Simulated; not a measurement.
## Dielectric function and optical constants of Bi2Te3 (Tellurobismuthite)

What colour and refractive index does Bi2Te3 (Tellurobismuthite) have at this level of theory?

Program: an electronic-structure code. Level of theory: DFT, PBE, plane-wave PAW, default files, scalar-relativistic, independent-particle optical response without local fields. Results are calculated unless marked as measured.

**What experiment says.**

For Bi2Te3, rhombohedral (individual Bi2Te3, 300 K), “Metavalently bonded tellurides: the essence of improved thermoelectric performance in elemental Te” (2024, pmc:11014947) gives, by FTIR optical absorption: band gap (indirect optical gap from Tauc plot) 0.14 eV [Tauc-plot optical gap of a polycrystalline sample; carrier density not given …].

## Step 1: Set-up

Symmetry: R-3m, No. 166, trigonal system. Conventional cell: a = 4.386 Å, b = 4.386 Å, c = 30.497 Å, α = 90.00°, β = 90.00°, γ = 120.00°. Nearest to Bi lie 6 Te at 3.07 to 3.25 Å. Nearest to Te lie 3 Bi at 3.07 Å. Nearest to Te lie 6 Bi at 3.25 Å. Farther neighbours and most contacts between anions are not listed.

## Step 2: Ground state and bands

The self-consistent density comes first; it also tells whether there is a gap, which decides the occupations and the need for a Drude term.

This step: DFT, PBE, plane-wave PAW, default files, scalar-relativistic, ground state.

The input, input.yaml:

```yaml
crystal:
  lattice:
    - [2.193, 1.2661291403, 10.1656666667]
    - [-2.193, 1.2661291403, 10.1656666667]
    - [0.0, -2.5322582807, 10.1656666667]
  atoms:
    - { symbol: Bi, position: [0.6, 0.6, 0.6] }
    - { symbol: Bi, position: [0.4, 0.4, 0.4] }
    - { symbol: Te, position: [0.7905, 0.7905, 0.7905] }
    - { symbol: Te, position: [0.2095, 0.2095, 0.2095] }
    - { symbol: Te, position: [0.0, 0.0, 0.0] }
kpoints:
  mp_grid: { grid: [6, 6, 6] }
  band_path:
    path:
      - [[0.0, 0.0, 0.0], [0.5, 0.0, 0.0], [0.5, 0.17700839, -0.17700839]]
      - [[0.82299161, 0.5, 0.17700839], [0.5, 0.5, 0.5], [0.0, 0.0, 0.0], [0.3385042, 0.0, -0.3385042]]
      - [[0.6614958, 0.3385042, 0.0], [0.5, 0.5, 0.0], [0.6614958, 0.6614958, 0.17700839], [0.5, 0.5, 0.5]]
      - [[0.5, 0.0, 0.0], [0.82299161, 0.3385042, 0.3385042]]
    npoints: 7
scf:
  occupations: { method: fermi_dirac, width: 0.05 }
  n_extra_bands: 9
hamiltonian:
  xc: pbe
  pseudopotentials: { kind: paw }
output:
  forces: true
  stress: true
  populations: true
  write_bands: true
  write_density: true
  write_potential: true
  elf: true
  volumetric_format: npy
```

On the command line:

```
$ dft run input.yaml --threads 4 --pin off --max-ram 8192MiB --backend cpu --events-out ev --progress --plain --runs-dir out
```

Numbers of over 12 decimals in the logs are rounded to 6 here.

What it wrote:

```text
basis.fft_grid_basis auto: the FFT boxes are laid along the combinations [[1, -1, 0], [0, 1, 0], [0, -1, 1]] of the cell's own vectors, 4.386, 10.476 and 4.386 Å long. The dense box has 30×72×30 points. Along the cell's own vectors, as sized, it would have 72×72×72, 5.76 times as many. Of the 12 symmetry operations that the crystal satisfies within crystal.symmetry.tolerance (time reversal apart; of a slab, those tha [...]
scf.n_extra_bands = 9 over 39 filled bands (N_el = 78.0): the run solves 48 bands
Engine: dft, aarch64-unknown-linux-gnu
Pseudopotentials: kind: paw
Pseudopotential: Bi, paw, valence charge 15, recommended cutoff 420 eV (normal), Bi.paw
Pseudopotential: Te, paw, valence charge 16, recommended cutoff 420 eV (normal), Te.paw
Functional definition: PBE
  parameter kappa = 0.804
  parameter beta = 0.066725
  exchange = pbe_x(kappa = kappa, mu = beta*pi^2/3)
  correlation = pbe_c(beta = beta)
Crystal: 5 atoms, lattice volume = 169.357 Å³
Basis set: ecut = 420 eV, 3345 PW (Γ), FFT grids on a1−a2, a2, −a2+a3, exchange–correlation on 60×144×60 points (8 copies of the dense FFT grid, shifted against one another)
Bands: 48, of which v1, the nominal top of the filled ones, is band 39 counted from 1 (38 counted from 0)
Symmetry: 12 space group operations
Space group: R-3m (ITA 166), of the structure as read, at distance tolerance 5.5e-5 Å
k-points: 32 of 216
Non-local potential: Bi, projectors of the file, l = 0: 2, l = 1: 2, l = 2: 2, l = 3: 2
Non-local potential: Te, projectors of the file, l = 0: 2, l = 1: 2, l = 2: 2, l = 3: 2
PAW form: soft (Blöchl's): semilocal exchange-correlation on the pseudo side does not see the compensation charge
PAW one-centre angular grid: Bi, 590 points (default); XC on 64 Gauss nodes
PAW one-centre angular grid: Te, 590 points (default); XC on 64 Gauss nodes
Initial density: superposition of atomic densities (neutral atoms: chi_scale 0, normalization atom), corrected by the library's trained network
Initial wavefunctions: pseudopotential atomic-orbital guess
Functional: x = pbe(κ = 0.804, μ = 0.219515), c = pbe(β = 0.066725)
SCF iter   1: F=—  HF=-45734.111540 eV  |F-HF|=—  |Δ(HF+E_count)|=         —  Δρ=1.04e-3  dr2=2.57e-3  ethr=1.77e-3  ⟨swp⟩=10.0  Hψ=6937  notcnv=0  defer=14
preconditioner: auto → Resta (q_TF=auto, 2.398 Å⁻¹)  ε∞=4.0  [insulator: Δε(μ)=0.295 eV  Ē_g=8.778 eV  σ=0.050 eV  W_gap=0.90  n_scr=42 (ndim 8)  ℏωp=15.1 eV  f_vac=0.015  D(μ)=0.02/eV (n_scr^D=0)  ε∞_Penn≈4.0]
SCF iter   2: F=—  HF=-45734.108483 eV  |F-HF|=—  |Δ(HF+E_count)|=   3.06e-3  Δρ=5.38e-4  dr2=5.64e-4  ethr=3.29e-6  ⟨swp⟩=2.9  Hψ=3211  notcnv=0  defer=32
SCF iter   3: F=—  HF=-45734.108633 eV  |F-HF|=—  |Δ(HF+E_count)|=   1.50e-4  Δρ=2.52e-4  dr2=1.50e-4  ethr=7.23e-7  ⟨swp⟩=2.0  Hψ=2243  notcnv=0  defer=32
SCF iter   4: F=—  HF=-45734.108712 eV  |F-HF|=—  |Δ(HF+E_count)|=   7.88e-5  Δρ=9.46e-5  dr2=5.14e-5  ethr=1.92e-7  ⟨swp⟩=2.0  Hψ=1793  notcnv=0  defer=32
SCF iter   5: F=—  HF=-45734.108720 eV  |F-HF|=—  |Δ(HF+E_count)|=   8.21e-6  Δρ=4.75e-5  dr2=5.11e-6  ethr=6.59e-8  ⟨swp⟩=1.7  Hψ=1593  notcnv=0  defer=32
SCF iter   6: F=—  HF=-45734.108722 eV  |F-HF|=—  |Δ(HF+E_count)|=   2.37e-6  Δρ=9.90e-6  dr2=1.92e-7  ethr=6.55e-9  ⟨swp⟩=3.0  Hψ=2753  notcnv=0  defer=32
SCF iter   7: F=-45734.108723 eV  HF=-45734.108723 eV  |F-HF|=5.31e-10  |Δ(HF+E_count)|=   2.77e-7  Δρ=2.57e-6  dr2=1.34e-8  ethr=1.28e-10  ⟨swp⟩=16.5  Hψ=12297  notcnv=0
SCF 1 converged in 7 iterations: F = -45734.108723 eV  dr2 = 1.34e-8
  greatest PAW one-centre occupation: 0.998 electrons in one spin orbital (limit 2), on the Te atom at site 3 (counted from 0), in its partial waves of l = 2
NSCF: frozen V_eff on 67 k-points
SCF converged after 7 iterations
Free energy (F): -45734.108723 eV
Harris-Foulkes:  -45734.108723 eV  (|F-HF|=5.31e-10)
Internal energy: -45734.108494 eV  (E = F + TS)
E sigma→0 (E₀):  -45734.108608 eV
Entropy (-TS):   -0.000229 eV (-0.046 meV/atom)
Fermi energy:    9.465018 eV
--- Per-component energies (eV) ---
  E_band       = -991.207237
  E_kinetic    = 1144.356556
  E_local      = -6864.282055  (includes V_loc(G=0)·N_el)
  E_nonlocal   = 191.555908
  E_hartree    = 3425.221638
  E_xc         = -676.520396
  E_vxc        = -601.947233  (∫ρ·V_xc dr)
  E_paw        = -35312.415013  (= ΣΔE_a)
  E_vpaw       = -1711.330855  (= ΣTr[D̂ρ^β])
  E_aug_tail   = -0.001460  (compensation charges beyond the density's cutoff)
  E_ewald      = -7642.023672
  E_smearing   = -0.000229  (= −TS)
  E_closure    = 0.000000  (closes the sum)
  Σ components = -45734.108723   (vs F -45734.108723, Δ=0.00e0)
--- Forces (eV/Å), atoms counted from 1 ---
  atom   1  Bi    -0.00000000     0.00000000    -0.02527520
  atom   2  Bi    -0.00000000    -0.00000000     0.02527520
  atom   3  Te     0.00000000     0.00000000    -0.03822999
  atom   4  Te     0.00000000    -0.00000000     0.03822999
  atom   5  Te     0.00000000     0.00000000    -0.00000000
  max |Σ_I F_I| component: 6.94e-18 eV/Å
--- Stress (GPa, compression-positive) ---
        1.960534       0.000000      -0.000000
        0.000000       1.960534       0.000000
       -0.000000       0.000000       1.782377
  P = ⅓ Tr σ = 1.9011 GPa (19.011 kbar)
--- Band table (eV; the first three rows and the last of 32) ---
  k-point 0: bands = [... 35 lower, 7.6099, 8.4485, 8.4485, 9.3175, 9.6096, 9.9686, 9.9686, 11.2879, ... 5 higher]
  k-point 1: bands = [... 35 lower, 7.8742, 8.2304, 8.3333, 8.7676, 10.4825, 10.6847, 10.8197, 11.3400, ... 5 higher]
  k-point 2: bands = [... 35 lower, 6.7631, 7.9077, 8.3818, 8.7046, 10.1797, 10.5791, 11.1348, 12.0572, ... 5 higher]
  k-point 31: bands = [... 35 lower, 7.9047, 8.1573, 8.1573, 8.8750, 10.1606, 10.4508, 10.4508, 10.9608, ... 5 higher]
--- Löwdin populations: 5 sites ---
  site symbol       q [e]
     0     Bi     14.6467
     1     Bi     14.6467
     2     Te     16.1228
     3     Te     16.1228
     4     Te     16.2838
  spilling = 0.002274 (of n_electrons = 78.000000)
```

It took 9.8 s on 4 threads of Arm Neoverse V1, shared host; peak memory 0.7 GiB.

The column dr2 measures how far the density is from self-consistency, as an energy; F and HF (Harris–Foulkes) agree once it is small.

Numbers from this step:

```
free energy                  : -45734.1087 eV
Fermi energy                 : 9.465 eV
gap by band count            : 0.2921 eV
electrons                    : 78
symmetry operations          : 12
pressure                     : 1.901 GPa
volume                       : 169.4 Å³
gap on the path              : 0.2921 eV
least direct gap on the path : 0.2921 eV
```

There is a gap, 0.29 eV on the path, so no carriers' term is needed. The cell is left with a pressure of 1.9 GPa and forces up to 0.04 eV/Å, as it stands unrelaxed at this level.

Electronic bands along the path, in eV, zero at the Fermi level; v1 is the highest filled band, c1 the lowest empty one:

```tsv
point	v4	v3	v2	v1	c1	c2	c3	c4
Γ	-1.85	-1.02	-1.02	-0.15	0.14	0.50	0.50	1.82
0.43 of the way	-1.92	-1.17	-1.04	-0.66	0.88	1.26	1.39	2.12
L	-3.06	-2.56	-1.07	-0.66	0.43	0.91	2.60	2.64
0.43 of the way	-2.48	-2.32	-2.05	-1.63	1.81	1.90	2.58	2.77
B1	-2.71	-2.10	-1.13	-0.93	1.05	1.30	2.38	3.09
jump to B	-2.71	-2.10	-1.13	-0.93	1.05	1.30	2.38	3.09
0.43 of the way	-1.72	-1.64	-1.45	-1.32	1.54	1.65	1.75	2.21
Z	-1.56	-1.31	-1.31	-0.59	0.70	0.99	0.99	1.50
0.43 of the way	-1.68	-1.17	-1.17	-0.46	0.51	0.75	0.75	1.68
Γ	-1.85	-1.02	-1.02	-0.15	0.14	0.50	0.50	1.82
0.43 of the way	-2.43	-0.84	-0.71	-0.58	0.59	0.99	1.14	2.43
X	-3.12	-1.77	-1.53	-0.80	0.93	1.86	1.91	3.48
jump to Q	-3.12	-1.77	-1.53	-0.80	0.93	1.86	1.91	3.48
0.57 of the way	-3.12	-1.13	-0.86	-0.77	0.72	0.85	1.08	2.94
F	-2.14	-1.97	-1.70	-1.11	0.71	1.37	1.90	2.50
0.57 of the way	-2.38	-1.71	-1.63	-1.21	0.82	1.30	1.75	2.47
P1	-2.61	-1.51	-1.47	-1.38	1.03	1.16	1.54	2.46
0.57 of the way	-2.20	-1.62	-0.97	-0.51	0.66	0.90	2.03	2.40
Z	-1.56	-1.31	-1.31	-0.59	0.70	0.99	0.99	1.50
jump to L	-3.06	-2.56	-1.07	-0.66	0.43	0.91	2.60	2.64
0.43 of the way	-2.94	-2.19	-1.18	-0.88	0.65	1.05	2.02	2.57
P	-2.61	-1.51	-1.47	-1.38	1.03	1.16	1.54	2.46
```

ELF in the ac plane of the conventional cell at fractional y = 0.000, with atoms of Bi and Te within 0.2 Å of it. It is the smooth field of the valence electrons, not physical close to the nuclei.

Values, 24 rows by 14 columns, each cell a mean:
```
0.34 0.39 0.50 0.54 0.47 0.29 0.17 0.15 0.21 0.38 0.52 0.54 0.46 0.35
0.21 0.20 0.17 0.18 0.23 0.30 0.35 0.35 0.33 0.27 0.20 0.17 0.18 0.21
0.02 0.04 0.11 0.26 0.42 0.53 0.59 0.60 0.57 0.49 0.35 0.18 0.07 0.03
0.27 0.24 0.20 0.20 0.29 0.41 0.50 0.52 0.46 0.35 0.24 0.19 0.22 0.26
0.30 0.38 0.51 0.57 0.48 0.27 0.10 0.07 0.16 0.37 0.54 0.56 0.45 0.33
0.27 0.34 0.48 0.55 0.51 0.35 0.22 0.19 0.27 0.43 0.55 0.53 0.42 0.30
0.22 0.21 0.20 0.20 0.23 0.29 0.32 0.33 0.31 0.26 0.21 0.19 0.21 0.22
0.03 0.05 0.11 0.24 0.39 0.49 0.54 0.55 0.53 0.46 0.32 0.17 0.07 0.04
0.30 0.29 0.28 0.29 0.36 0.45 0.51 0.52 0.49 0.41 0.32 0.28 0.28 0.30
0.21 0.25 0.40 0.40 0.31 0.21 0.17 0.16 0.18 0.26 0.36 0.42 0.34 0.20
0.28 0.28 0.29 0.34 0.44 0.53 0.56 0.56 0.54 0.49 0.40 0.31 0.29 0.28
0.03 0.04 0.08 0.18 0.29 0.38 0.42 0.43 0.41 0.35 0.24 0.14 0.06 0.04
0.05 0.06 0.11 0.22 0.35 0.44 0.48 0.49 0.47 0.41 0.29 0.16 0.08 0.05
0.30 0.31 0.32 0.35 0.42 0.48 0.51 0.52 0.50 0.46 0.38 0.33 0.32 0.30
0.23 0.26 0.40 0.40 0.30 0.20 0.16 0.15 0.17 0.25 0.35 0.42 0.35 0.22
0.26 0.25 0.24 0.29 0.39 0.50 0.56 0.57 0.54 0.45 0.34 0.26 0.24 0.25
0.03 0.04 0.10 0.21 0.35 0.45 0.50 0.50 0.48 0.41 0.29 0.15 0.07 0.03
0.29 0.28 0.26 0.24 0.25 0.29 0.32 0.33 0.31 0.27 0.24 0.25 0.27 0.29
0.21 0.29 0.46 0.57 0.54 0.36 0.20 0.17 0.26 0.46 0.57 0.53 0.38 0.23
0.38 0.44 0.53 0.53 0.43 0.23 0.11 0.09 0.15 0.32 0.49 0.55 0.50 0.41
0.19 0.17 0.15 0.20 0.33 0.48 0.56 0.58 0.53 0.41 0.27 0.16 0.15 0.18
0.02 0.04 0.10 0.23 0.39 0.50 0.55 0.56 0.53 0.46 0.32 0.17 0.07 0.03
0.29 0.27 0.23 0.21 0.23 0.29 0.33 0.34 0.31 0.26 0.22 0.22 0.25 0.28
0.29 0.33 0.48 0.57 0.52 0.32 0.15 0.12 0.21 0.42 0.56 0.54 0.41 0.28
```

Electrostatic potential energy in the ac plane of the conventional cell at fractional y = 0.000, with atoms of Bi and Te within 0.2 Å of it. With pseudopotentials it is smooth inside the atoms' cores, unlike the true potential.

Ten even steps from '0' (-23 eV) to '9' (13 eV), each cell a mean:
```
77678999998667
99999887889999
99999888899999
99999999999999
77569999998567
77578999998667
99999887889999
99999988899999
67889999999876
00058999987200
56789988898865
99999999999999
99999988999999
45688988998754
00158999987300
78899988999987
99999988899999
99999887889999
77568999997567
77679999998667
99999988999999
99999888899999
99999888889999
77568999998567
```

## Step 3: Spectrum

The spectrum is a sum over vertical transitions between filled and empty bands at the fixed density, so many empty bands are needed.

This step: DFT, PBE, plane-wave PAW, default files, scalar-relativistic, independent-particle optical response without local fields.

input.yaml, the sections that differ from step 2:

```yaml
kpoints:
  mp_grid: { grid: [6, 6, 6] }
scf:
  occupations: { method: gaussian, width: 0.02 }
output:
  optics:
    e_range: [0, 20]
    de: 0.05
    sigma: 0.1
    nscf_kmesh: { grid: [8, 8, 8] }
    bands: { spectra_wanted_up_to: 20 }
# crystal, hamiltonian: as in step 2
```

What it wrote:

```text
[...]
Crystal: 5 atoms, lattice volume = 169.357 Å³
Basis set: ecut = 420 eV, 3345 PW (Γ), FFT grids on a1−a3, a2−a3, a3
Bands: 47, of which v1, the nominal top of the filled ones, is band 39 counted from 1 (38 counted from 0)
Symmetry: 12 space group operations
[...]
k-points: 32 of 216
[...]
SCF iter   1: F=—  HF=-45734.111917 eV  |F-HF|=—  |Δ(HF+E_count)|=         —  Δρ=1.04e-3  dr2=2.53e-3  ethr=1.77e-3  ⟨swp⟩=9.4  Hψ=6612  notcnv=0
[...]
SCF iter  10: F=-45734.108693 eV  HF=-45734.108693 eV  |F-HF|=1.46e-11  |Δ(HF+E_count)|=  5.09e-11  Δρ=5.84e-8  dr2=5.80e-12  ethr=1.00e-12  ⟨swp⟩=8.3  Hψ=6234  notcnv=0
SCF 1 converged in 10 iterations: F = -45734.108693 eV  dr2 = 5.80e-12
[...]
NSCF: frozen V_eff on 65 k-points
[...]
output.optics: what the bands over the 118 summed would add to eps1, eps2 and the energy-loss function is held between a lower and an upper bound (7 Lanczos steps). eps1, eps2 and their loss function (loss_summed_bands) are given on every row as the summed bands alone make them. Along an axis, on a row where the two bounds hold the loss function to about 1 % of the greater of itself and 0.5 % of |1/eps|, its cell (loss_completed) is given, with the completed eps1 and eps2 that it is formed of (a cell that is left empty reads nan in the table and null in the record). The two bounds hold it so along every axis on all 401 rows up to 20.000 eV. [rest of the remark cut]
SCF converged after 10 iterations
Free energy (F): -45734.108693 eV
[...]
Internal energy: -45734.108693 eV  (E = F + TS)
E sigma→0 (E₀):  -45734.108693 eV
Fermi energy:    9.463599 eV
[...]
--- Band table (eV; the first three rows and the last of 32) ---
  k-point 0: bands = [... 35 lower, 7.6100, 8.4485, 8.4485, 9.3176, 9.6096, 9.9687, 9.9687, 11.2879, ... 4 higher]
  k-point 1: bands = [... 35 lower, 7.8743, 8.2304, 8.3334, 8.7676, 10.4825, 10.6847, 10.8197, 11.3400, ... 4 higher]
  k-point 2: bands = [... 35 lower, 6.7631, 7.9078, 8.3819, 8.7047, 10.1798, 10.5792, 11.1348, 12.0572, ... 4 higher]
  k-point 31: bands = [... 35 lower, 7.9047, 8.1573, 8.1573, 8.8751, 10.1606, 10.4508, 10.4508, 10.9608, ... 4 higher]
```

The job ended after 14 min (4 threads; peak memory 3.1 GiB).

Numbers from this step:

- electronic dielectric constant ε∞, mean over x, y and z (by symmetry where fewer were run): 42.43
- absorption onset, first axis (α over 10⁴ cm⁻¹, or the direct gap if that lies higher): 0.5833 eV
- main peak of Im epsilon, first axis: 1.598 eV
- centre of weight of the strongest loss peak in the window: 16.14 eV
- photocurrent from vertical transitions in a film 500 nm thick on a perfect mirror (two passes), AM1.5G, no front reflection, all carriers collected: 64.20 mA/cm²
- least direct gap on the mesh: 0.2919 eV
- bands summed: 118
- spectra valid up to: 26.94 eV
- program's estimate of the k-sum error in Im epsilon: 0.35 %
- electrons in the f-sum: 59.72

The Im ε has structure finer than the step of the table below, so its rows give means over 1 eV, whole bins alone (the curve runs from 0 to 20 eV). Peaks (eV: height): E ∥ x or y 1.6: 105; E ∥ z 1.8: 121.

The Im ε by photon energy; means over each step:

```tsv
photon energy (eV)	E ∥ x or y	E ∥ z
1	32.8	19.9
2	56.8	71.5
3	9.05	11.4
4	3.12	3.03
5	2.35	1.23
6	4.10	2.48
7	5.82	5.41
8	3.15	3.46
9	1.81	1.83
10	1.32	1.20
11	1.04	0.992
12	0.801	0.790
13	0.770	0.721
14	0.658	0.626
15	0.597	0.559
16	0.253	0.264
17	0.240	0.226
18	0.201	0.184
19	0.161	0.145
```

(Continued in part 2 of 2.)

[Logs are printed without paths, hosts, clocks, repeated set-up lines and the standing remarks that a program may print on its own settings, such as how far it seeks lower states.]

[Hosts, paths, dates, database ids (printed as entryN), source tags and the programs' standing remarks are cut or masked in the printed files.]
